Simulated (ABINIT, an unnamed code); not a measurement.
# Iridium (Fm-3m): phonons and their coupling to the electrons, part 2 of 6

Wanted: the coupling constant λ of Iridium (Fm-3m) at ambient pressure.

ABINIT 10.8.3; DFT PBE, scalar-relativistic, plane waves, PseudoDojo norm-conserving pseudopotentials.

So far. Step 3 (Relaxing the cell and atoms): The volume changes by +2.9 % in this run and stands +2.9 % from the first cell. Step 4 (Self-consistent run for the response): The cell stands at -0.87 GPa: the relaxation ran with a smoothed and higher cutoff, and the difference is a stress of the finite basis. The relaxed cell has a = 3.867 Å (conventional setting).

The database entry behind the starting cell differs from later determinations by our own check (0.1 to 0.3 % short, probably kX units), so it need not match the best structure at ambient conditions.

### 5. Linear response at Γ

At q = 0 one unit cell holds all displacements. The response is solved for single atoms along the cell's directions, and symmetry skips those that follow from others. The crystal is treated as a metal, which screens a static field, so no field response is asked.

The input, dfpt_gamma.abi:

```

# common to the responses
getwfk_filepath "gso_WFK"
kptopt 2
nqpt 1
qpt 0.0 0.0 0.0
asr 0
chneut 0

# displacements
rfphon 1
rfatpol 1 1
rfdir 1 1 1
tolvrs 1.0d-10
prtwf 0
prtpot 1

# basis, mesh and filling
ecut 30.0
ngkpt 12 12 12
nshiftk 1
shiftk 0.0 0.0 0.0
istwfk *1
occopt 7
tsmear 0.01
nband 15
nstep 100
diemac 1000000.0
prtebands 0
prtgsr 0

# cell and atoms
acell 3*1.0 Angstrom
rprim 
    0.0 1.933734599 1.933734599
    1.933734599 0.0 1.933734599
    1.933734599 1.933734599 0.0
ntypat 1
znucl 77
natom 1
typat 1
xred 
    0.0 0.0 0.0
pp_dirpath "./pseudo"
pseudos "Ir.upf"
```

The run is started by

```console
> OMP_NUM_THREADS=1 mpirun -n 16 abinit dfpt_gamma.abi > dfpt_gamma.log
```

Numbers of over 12 decimals in the logs are rounded to 6 here.

dfpt_gamma.abo, the main output file:

```text
[banners, grids, parts of the stress and lines that vanish by symmetry left out]
- input  file    -> dfpt_gamma.abi
- output file    -> dfpt_gamma.abo
- root for input  files -> dfpt_gammai
- root for output files -> dfpt_gammao

 Symmetries : space group Fm -3 m (#225); Bravais cF (face-center cubic)
================================================================================
 Values of the parameters that define the memory need of the present run (RF).
     intxc =       0      iscf =       7    lmnmax =       8     lnmax =       8
     mgfft =      27  mpssoang =       4    mqgrid =    3001     natom =       1
  nloc_mem =       1    nspden =       1   nspinor =       1    nsppol =       1
      nsym =      48    n1xccc =    2501    ntypat =       1    occopt =       7
   xclevel =       2
-    mband =          15        mffmem =           1         mkmem =          55
-   mkqmem =          55        mk1mem =          55           mpw =         779
      nfft =       19683          nkpt =         868
- my_mband =          15
================================================================================
================================================================================

--------------------------------------------------------------------------------
------------- Echo of variables that govern the present computation ------------
--------------------------------------------------------------------------------
-
- outvars: echo of selected default values
-   iomode0 =  0 , fftalg0 =312 , wfoptalg0 =  0
-
- outvars: echo of global parameters not present in the input file
-  max_nthreads =    1
-
 -outvars: echo values of preprocessed input variables --------
            acell      1.8897261259E+00  1.8897261259E+00  1.8897261259E+00 Bohr
              amu      1.92220000E+02
              asr           0
           chneut           0
             ecut      3.00000000E+01 Hartree
-          fftalg         312
           istwfk        1    0    0    0    0    0    1    0    0    0
                         0    0    0    0    0    0    0    0    0    0
                         0    0    0    0    0    0    0    0    0    0
                         0    0    0    0    0    0    0    0    0    0
                         0    0    0    0    0    0    0    0    0    0
                       outvar_i_n : Printing only first  50 k-points.
              ixc     -101130
              kpt      0.00000000E+00  0.00000000E+00  0.00000000E+00
                       8.33333333E-02  0.00000000E+00  0.00000000E+00
                       1.66666667E-01  0.00000000E+00  0.00000000E+00
                       2.50000000E-01  0.00000000E+00  0.00000000E+00
                       [...]
                       outvar_i_n : Printing only first  50 k-points.
           kptopt           2
         kptrlatt       12    0    0      0   12    0      0    0   12
          kptrlen      6.20143190E+01
P           mkmem          55
P          mkqmem          55
P          mk1mem          55
            natom           1
            nband          15
           nbdbuf           2
            ngfft          27      27      27
             nkpt         868
             nqpt           1
            nstep         100
             nsym          48
           ntypat           1
              occ      2.000000  2.000000  2.000000  2.000000  2.000000  2.000000
                       2.000000  2.000000  1.000000  0.000000  0.000000  0.000000
                       0.000000  0.000000  0.000000
                       2.000000  2.000000  2.000000  2.000000  2.000000  2.000000
                       [...]
                       prtocc : prtvol=0, do not print more k-points.
           occopt           7
        optdriver           1
        prtebands           0
           prtgsr           0
           prtpot           1
            prtwf           0
           rfphon           1
            rprim      0.0000000000E+00  1.9337345990E+00  1.9337345990E+00
                       1.9337345990E+00  0.0000000000E+00  1.9337345990E+00
                       1.9337345990E+00  1.9337345990E+00  0.0000000000E+00
          spgroup         225
           symrel      1  0  0   0  1  0   0  0  1      -1  0  0   0 -1  0   0  0 -1
                       0 -1  1   0 -1  0   1 -1  0       0  1 -1   0  1  0  -1  1  0
                      -1  0  0  -1  0  1  -1  1  0       1  0  0   1  0 -1   1 -1  0
                       0  1 -1   1  0 -1   0  0 -1       0 -1  1  -1  0  1   0  0  1
                       [...]
           tolvrs      1.00000000E-10
            typat      1
              wtk        0.00058    0.00116    0.00116    0.00116    0.00116    0.00116
                         0.00058    0.00116    0.00116    0.00116    0.00116    0.00116
                         0.00116    0.00116    0.00116    0.00116    0.00116    0.00116
                         0.00116    0.00116    0.00116    0.00116    0.00116    0.00116
                       [...]
                       outvars : Printing only first  50 k-points.
            znucl       77.00000

================================================================================

 chkinp: Checking input parameters for consistency.

================================================================================
== DATASET  1 ==================================================================
-   mpi_nproc: 16, omp_nthreads: 1 (-1 if OMP is not activated)

--- !DatasetInfo
iteration_state: {dtset: 1, }
dimensions: {natom: 1, nkpt: 868, mband: 15, nsppol: 1, nspinor: 1, nspden: 1, mpw: 779, }
cutoff_energies: {ecut:  30.0, pawecutdg:  -1.0, }
electrons: {nelect:   1.70000000E+01, charge:   0.00000000E+00, occopt:   7.00000000E+00, tsmear:   1.00000000E-02, }
meta: {optdriver: 1, rfphon: 1, }
...

 mkfilename: getwfk from: gso_WFK

 Real(R)+Recip(G) space primitive vectors, cartesian coordinates (Bohr,Bohr^-1):
 R(1)=  0.0000000  3.6542288  3.6542288  G(1)= -0.1368278  0.1368278  0.1368278
 R(2)=  3.6542288  0.0000000  3.6542288  G(2)=  0.1368278 -0.1368278  0.1368278
 R(3)=  3.6542288  3.6542288  0.0000000  G(3)=  0.1368278  0.1368278 -0.1368278
 Unit cell volume ucvol=  9.7592670E+01 bohr^3
 Angles (23,13,12)=  6.00000000E+01  6.00000000E+01  6.00000000E+01 degrees
 setup1 : take into account q-point for computing boxcut.

 getcut: wavevector=  0.0000  0.0000  0.0000  ngfft=  27  27  27
         ecut(hartree)=     30.000   => boxcut(ratio)=   2.04352

--- Pseudopotential description ------------------------------------------------
- pspini: atom type   1  psp file is ./pseudo/Ir.upf

   4.70446538E+02                                ecore*ucvol(ha*bohr**3)
--------------------------------------------------------------------------------

 ==>  initialize data related to q vector <==

 The list of irreducible perturbations for this q vector is:
    1)    idir= 1    ipert=   1

================================================================================

 The perturbation idir=   2  ipert=   1 is
 symmetric of a previously calculated perturbation.
 So, its SCF calculation is not needed.

 The perturbation idir=   3  ipert=   1 is
 symmetric of a previously calculated perturbation.
 So, its SCF calculation is not needed.

--------------------------------------------------------------------------------
 Perturbation wavevector (in red.coord.)   0.000000  0.000000  0.000000
 Perturbation : displacement of atom   1   along direction   1
 Found     4 symmetries that leave the perturbation invariant.
 symkpt : the number of k-points, thanks to the symmetries,
 is reduced to   280 .

--------------------------------------------------------------------------------

--------------------------------------------------------------------------------

 dfpt_looppert : total number of electrons, from k and k+q
  fully or partially occupied states are    1.700000E+01 and    1.700000E+01.
 Initialisation of the first-order wave-functions :
  ireadwf=   0

--- !BeginCycle
iteration_state: {dtset: 1, }
solver: {iscf: 7, nstep: 100, nline: 4, wfoptalg: 0, }
tolerances: {tolvrs: 1.00E-10, }
...

     iter   2DEtotal(Ha)        deltaE(Ha) residm    vres2
-ETOT  1  0.821721     -3.539E+03 3.249E+01 1.012E+02
 ETOT  2 -7.90847714711163E-04 -8.225E-01 4.359E-01 1.881E+00
 ETOT  3 -1.60619225118808E-03 -8.153E-04 2.586E-03 3.280E-02
 ETOT  4 -1.61390213327195E-03 -7.710E-06 1.482E-03 1.960E-03
 ETOT  5 -1.61521783240914E-03 -1.316E-06 5.617E-05 1.257E-05
 ETOT  6 -1.61522421569771E-03 -6.383E-09 3.448E-05 4.533E-08
 ETOT  7 -1.61522418113691E-03  3.456E-11 1.290E-06 1.620E-09
 ETOT  8 -1.61522419841731E-03 -1.728E-11 5.805E-07 2.054E-10
 ETOT  9 -1.61522421797144E-03 -1.955E-11 2.975E-08 7.013E-14

 At SCF step    9       vres2   =  7.01E-14 < tolvrs=  1.00E-10 =>converged.
================================================================================

 ----iterations are completed or convergence reached----

 Mean square residual over all n,k,spin=   85.454E-13; max=  29.746E-09

 Thirteen components of 2nd-order total energy (hartree) are
 1,2,3: 0th-order hamiltonian combined with 1st-order wavefunctions
     kin0=   1.73983590E+03 eigvalue=   1.40716067E+01  local=  -1.01042760E+03
 4,5,6: 1st-order hamiltonian combined with 1st and 0th-order wfs
 loc psp =  -3.11474955E+03  Hartree=   7.32160913E+02     xc=  -1.36213828E+02
 note that "loc psp" includes a xc core correction that could be resolved
 7,8,9: eventually, occupation + non-local contributions
    edocc=   3.15777944E+02     enl0=   1.88435901E+03   enl1=  -3.96437834E+03
 1-9 gives the relaxation energy (to be shifted if some occ is /=2.0)
   erelax=  -3.53956395E+03
 10,11,12 Non-relaxation  contributions : frozen-wavefunctions and Ewald
 fr.local=   1.52605365E+03 fr.nonlo=   1.98218838E+03  Ewald=   0.00000000E+00
 13,14 Frozen wf xc core corrections (1) and (2)
 frxc 1  =  -2.38007360E+02  frxc 2 =   2.69327658E+02
 Resulting in :
 2DEtotal=   -0.1615224218E-02 Ha. Also 2DEtotal=   -0.439524900815E-01 eV
    (2DErelax=   -3.5395639453E+03 Ha. 2DEnonrelax=    3.5395623301E+03 Ha)
    (  non-var. 2DEtotal :   -1.6153620287E-03 Ha)

================================================================================

 ---- first-order wavefunction calculations are completed ----

 ==> Compute Derivative Database <==

  2nd-order matrix (non-cartesian coordinates, masses not included,
   asr not included )
     j1       j2             matrix element
  dir pert dir pert     real part     imaginary part

   1    1   1    1        -0.0016153637         0.0000000000
   1    1   2    1        -0.0008076818         0.0000000000
   1    1   3    1        -0.0008076818         0.0000000000
   1    1   2    3         0.0000000000         0.0000000000
   1    1   3    3         0.0000000000         0.0000000000

   2    1   1    1        -0.0008076818         0.0000000000
   2    1   2    1        -0.0016153637         0.0000000000
   2    1   3    1        -0.0008076818         0.0000000000
   2    1   1    3         0.0000000000         0.0000000000
   2    1   3    3         0.0000000000         0.0000000000

   3    1   1    1        -0.0008076818         0.0000000000
   3    1   2    1        -0.0008076818         0.0000000000
   3    1   3    1        -0.0016153637         0.0000000000
   3    1   1    3         0.0000000000         0.0000000000
   3    1   2    3         0.0000000000         0.0000000000

   1    3   2    1         0.0000000000         0.0000000000
   1    3   3    1         0.0000000000         0.0000000000

   2    3   1    1         0.0000000000         0.0000000000
   2    3   3    1         0.0000000000         0.0000000000

   3    3   1    1         0.0000000000         0.0000000000
   3    3   2    1         0.0000000000         0.0000000000

  Dynamical matrix, in cartesian coordinates,
   if specified in the inputs, asr has been imposed
     j1       j2             matrix element
  dir pert dir pert     real part    imaginary part

   1    1   1    1        -0.0000604852         0.0000000000
   1    1   2    1        -0.0000000000         0.0000000000
   1    1   3    1         0.0000000000         0.0000000000

   2    1   1    1        -0.0000000000         0.0000000000
   2    1   2    1        -0.0000604852         0.0000000000
   2    1   3    1        -0.0000000000         0.0000000000

   3    1   1    1         0.0000000000         0.0000000000
   3    1   2    1         0.0000000000         0.0000000000
   3    1   3    1        -0.0000604852         0.0000000000

  Phonon wavevector (reduced coordinates) :  0.00000  0.00000  0.00000
 Phonon energies in Hartree :
  -1.313848E-05 -1.313848E-05 -1.313848E-05
 Phonon frequencies in cm-1    :
- -2.883563E+00 -2.883563E+00 -2.883563E+00

== END DATASET(S) ==============================================================
================================================================================

 -outvars: echo values of variables after computation
            acell      1.8897261259E+00  1.8897261259E+00  1.8897261259E+00 Bohr
           etotal     -1.6152242180E-03
            fcart      0.0000000000E+00  0.0000000000E+00  0.0000000000E+00
           strten      0.0000000000E+00  0.0000000000E+00  0.0000000000E+00
================================================================================
```

With one atom there are acoustic modes alone, which should vanish; they come out at 2.88 cm⁻¹ in size, the error that the sum rule removes later.

### 6. Phonons on a q mesh

Linear response treats each wavevector of the 6×6×6 mesh in the unit cell; the first-order potentials are kept for the electron-phonon matrix elements.

The input, dfpt_q.abi:

```
ndtset 15

# wavevectors
qpt1 0.1666666667 0.0 0.0
qpt2 0.3333333333 0.0 0.0
qpt3 0.5 0.0 0.0
qpt4 0.1666666667 0.1666666667 0.0
qpt5 0.3333333333 0.1666666667 0.0
qpt6 0.5 0.1666666667 0.0
qpt7 -0.3333333333 0.1666666667 0.0
qpt8 -0.1666666667 0.1666666667 0.0
qpt9 0.3333333333 0.3333333333 0.0
qpt10 0.5 0.3333333333 0.0
qpt11 -0.3333333333 0.3333333333 0.0
qpt12 0.5 0.5 0.0
qpt13 0.5 0.3333333333 0.1666666667
qpt14 -0.3333333333 0.3333333333 0.1666666667
qpt15 -0.3333333333 0.5 0.1666666667

# displacements
getwfk_filepath "gso_WFK"
getwfq_filepath "gso_WFK"
kptopt 3
nqpt 1
rfphon 1
rfatpol 1 1
rfdir 1 1 1
tolvrs 1.0d-10
prtwf 0
prtpot 1

# basis, mesh and filling
ecut 30.0
ngkpt 12 12 12
nshiftk 1
shiftk 0.0 0.0 0.0
istwfk *1
occopt 7
tsmear 0.01
nband 15
nstep 100
diemac 1000000.0
prtebands 0
prtgsr 0

# cell and atoms
acell 3*1.0 Angstrom
rprim 
    0.0 1.933734599 1.933734599
    1.933734599 0.0 1.933734599
    1.933734599 1.933734599 0.0
ntypat 1
znucl 77
natom 1
typat 1
xred 
    0.0 0.0 0.0
pp_dirpath "./pseudo"
pseudos "Ir.upf"
```

The run is started by

```console
> OMP_NUM_THREADS=1 mpirun -n 16 abinit dfpt_q.abi > dfpt_q.log
```

dfpt_q.abo, the main output file:

```text
[banners, grids, parts of the stress and lines that vanish by symmetry left out]
- input  file    -> dfpt_q.abi
- output file    -> dfpt_q.abo
- root for input  files -> dfpt_qi
[...]
DATASET    1 : space group Fm -3 m (#225); Bravais cF (face-center cubic)
[...]
nfft =       19683          nkpt =        1728
[...]
DATASET    2 : space group Fm -3 m (#225); Bravais cF (face-center cubic)
[...]
nfft =       19683          nkpt =        1728
[...]
DATASET    3 : space group Fm -3 m (#225); Bravais cF (face-center cubic)
[...]
nfft =       19683          nkpt =        1728
[...]
DATASET    4 : space group Fm -3 m (#225); Bravais cF (face-center cubic)
[...]
nfft =       19683          nkpt =        1728
[...]
DATASET   14 : space group Fm -3 m (#225); Bravais cF (face-center cubic)
[...]
nfft =       19683          nkpt =        1728
[...]
DATASET   15 : space group Fm -3 m (#225); Bravais cF (face-center cubic)
[...]
nfft =       19683          nkpt =        1728
[...]
== DATASET  1 ==================================================================
[...]
cutoff_energies: {ecut:  30.0, pawecutdg:  -1.0, }
[...]
Perturbation : displacement of atom   1   along direction   1
[...]
-ETOT  1   3.475524     -4.187E+03 4.523E+01 8.314E+03
 ETOT  2   7.845440      4.370E+00 2.814E-01 2.130E+05
 ETOT  3   2.413802     -5.432E+00 4.582E-03 1.638E+03
 ETOT  4   2.371751     -4.205E-02 1.802E-04 1.534E+01
 ETOT  5   2.371388     -3.627E-04 1.767E-05 1.344E+00
[...]
At SCF step   12       vres2   =  6.86E-12 < tolvrs=  1.00E-10 =>converged.
[...]
Perturbation : displacement of atom   1   along direction   2
[...]
-ETOT  1   1.767284     -3.549E+03 4.385E+01 9.976E+01
[...]
At SCF step   12       vres2   =  3.33E-13 < tolvrs=  1.00E-10 =>converged.
[...]
Phonon wavevector (reduced coordinates) :  0.16667  0.00000  0.00000
 Phonon energies in Hartree :
[...]
Phonon frequencies in cm-1    :
-  6.816580E+01  6.816580E+01  1.264371E+02
[...]
== DATASET  2 ==================================================================
[...]
cutoff_energies: {ecut:  30.0, pawecutdg:  -1.0, }
[...]
- 77.00000  17.00000  171031                  znucl, zion, pspdat
[...]
Perturbation : displacement of atom   1   along direction   1
[...]
-ETOT  1   7.166722     -3.893E+03 4.685E+01 3.664E+03
[...]
At SCF step   11       vres2   =  8.81E-11 < tolvrs=  1.00E-10 =>converged.
[...]
Perturbation : displacement of atom   1   along direction   2
[...]
-ETOT  1   6.824846     -3.932E+03 4.682E+01 2.126E+03
[...]
ETOT 11   5.380189      1.592E-11 1.810E-12 1.480E-09
 ETOT 12   5.380189     -2.547E-11 5.421E-14 4.117E-13
 At SCF step   12       vres2   =  4.12E-13 < tolvrs=  1.00E-10 =>converged.
[...]
Phonon wavevector (reduced coordinates) : -0.33333  0.50000  0.16667
 Phonon energies in Hartree :
[...]
Phonon frequencies in cm-1    :
-  1.532427E+02  1.586250E+02  1.738573E+02
[...]
fcart2     0.0000000000E+00  0.0000000000E+00  0.0000000000E+00
            fcart3     0.0000000000E+00  0.0000000000E+00  0.000000
================================================================================
```

Read from the output:

* lowest mode on the q mesh (acoustic ones at the zone centre apart): 68.17 cm⁻¹

Frequencies (cm⁻¹) before the sum rule at the irreducible wavevectors but Γ, which is solved apart; negative means imaginary. Frequencies by wavevector:

| q (fractions) | star | mode 1 | mode 2 | mode 3 |
| --- | --- | --- | --- | --- |
| 0.1667 0 0 | 8 | 68.17 | 68.17 | 126.4 |
| 0.3333 0 0 | 8 | 97.89 | 97.89 | 183.6 |
| 0.5 0 0 | 4 | 113.7 | 113.7 | 193.5 |
| 0.1667 0.1667 0 | 6 | 86.98 | 86.98 | 135.7 |
| 0.3333 0.1667 0 | 24 | 112.1 | 133.4 | 172.4 |
| 0.5 0.1667 0 | 24 | 126.5 | 137.8 | 185 |
| -0.3333 0.1667 0 | 24 | 118.6 | 137.3 | 182.6 |
| -0.1667 0.1667 0 | 12 | 106.4 | 120.8 | 160.1 |
| 0.3333 0.3333 0 | 6 | 128 | 128 | 186.6 |
| 0.5 0.3333 0 | 24 | 134.4 | 154.8 | 182.7 |
| -0.3333 0.3333 0 | 12 | 122.6 | 152.2 | 160.4 |
| 0.5 0.5 0 | 3 | 141.3 | 141.3 | 191.1 |
| 0.5 0.3333 0.1667 | 24 | 144.5 | 149.6 | 177.8 |
| -0.3333 0.3333 0.1667 | 24 | 148.8 | 150.5 | 168.1 |
| -0.3333 0.5 0.1667 | 12 | 153.2 | 158.6 | 173.9 |

(Continued in part 3 of 6.)

[Host names and launcher messages were left out of these logs when they were recorded.]

[Logs are printed without paths, hosts, clocks, repeated set-up lines and the standing remarks that a program may print on its own settings, such as how far it seeks lower states.]

[Hosts, paths, dates, database ids (printed as entryN), source tags and the programs' standing remarks are cut or masked in the printed files.]
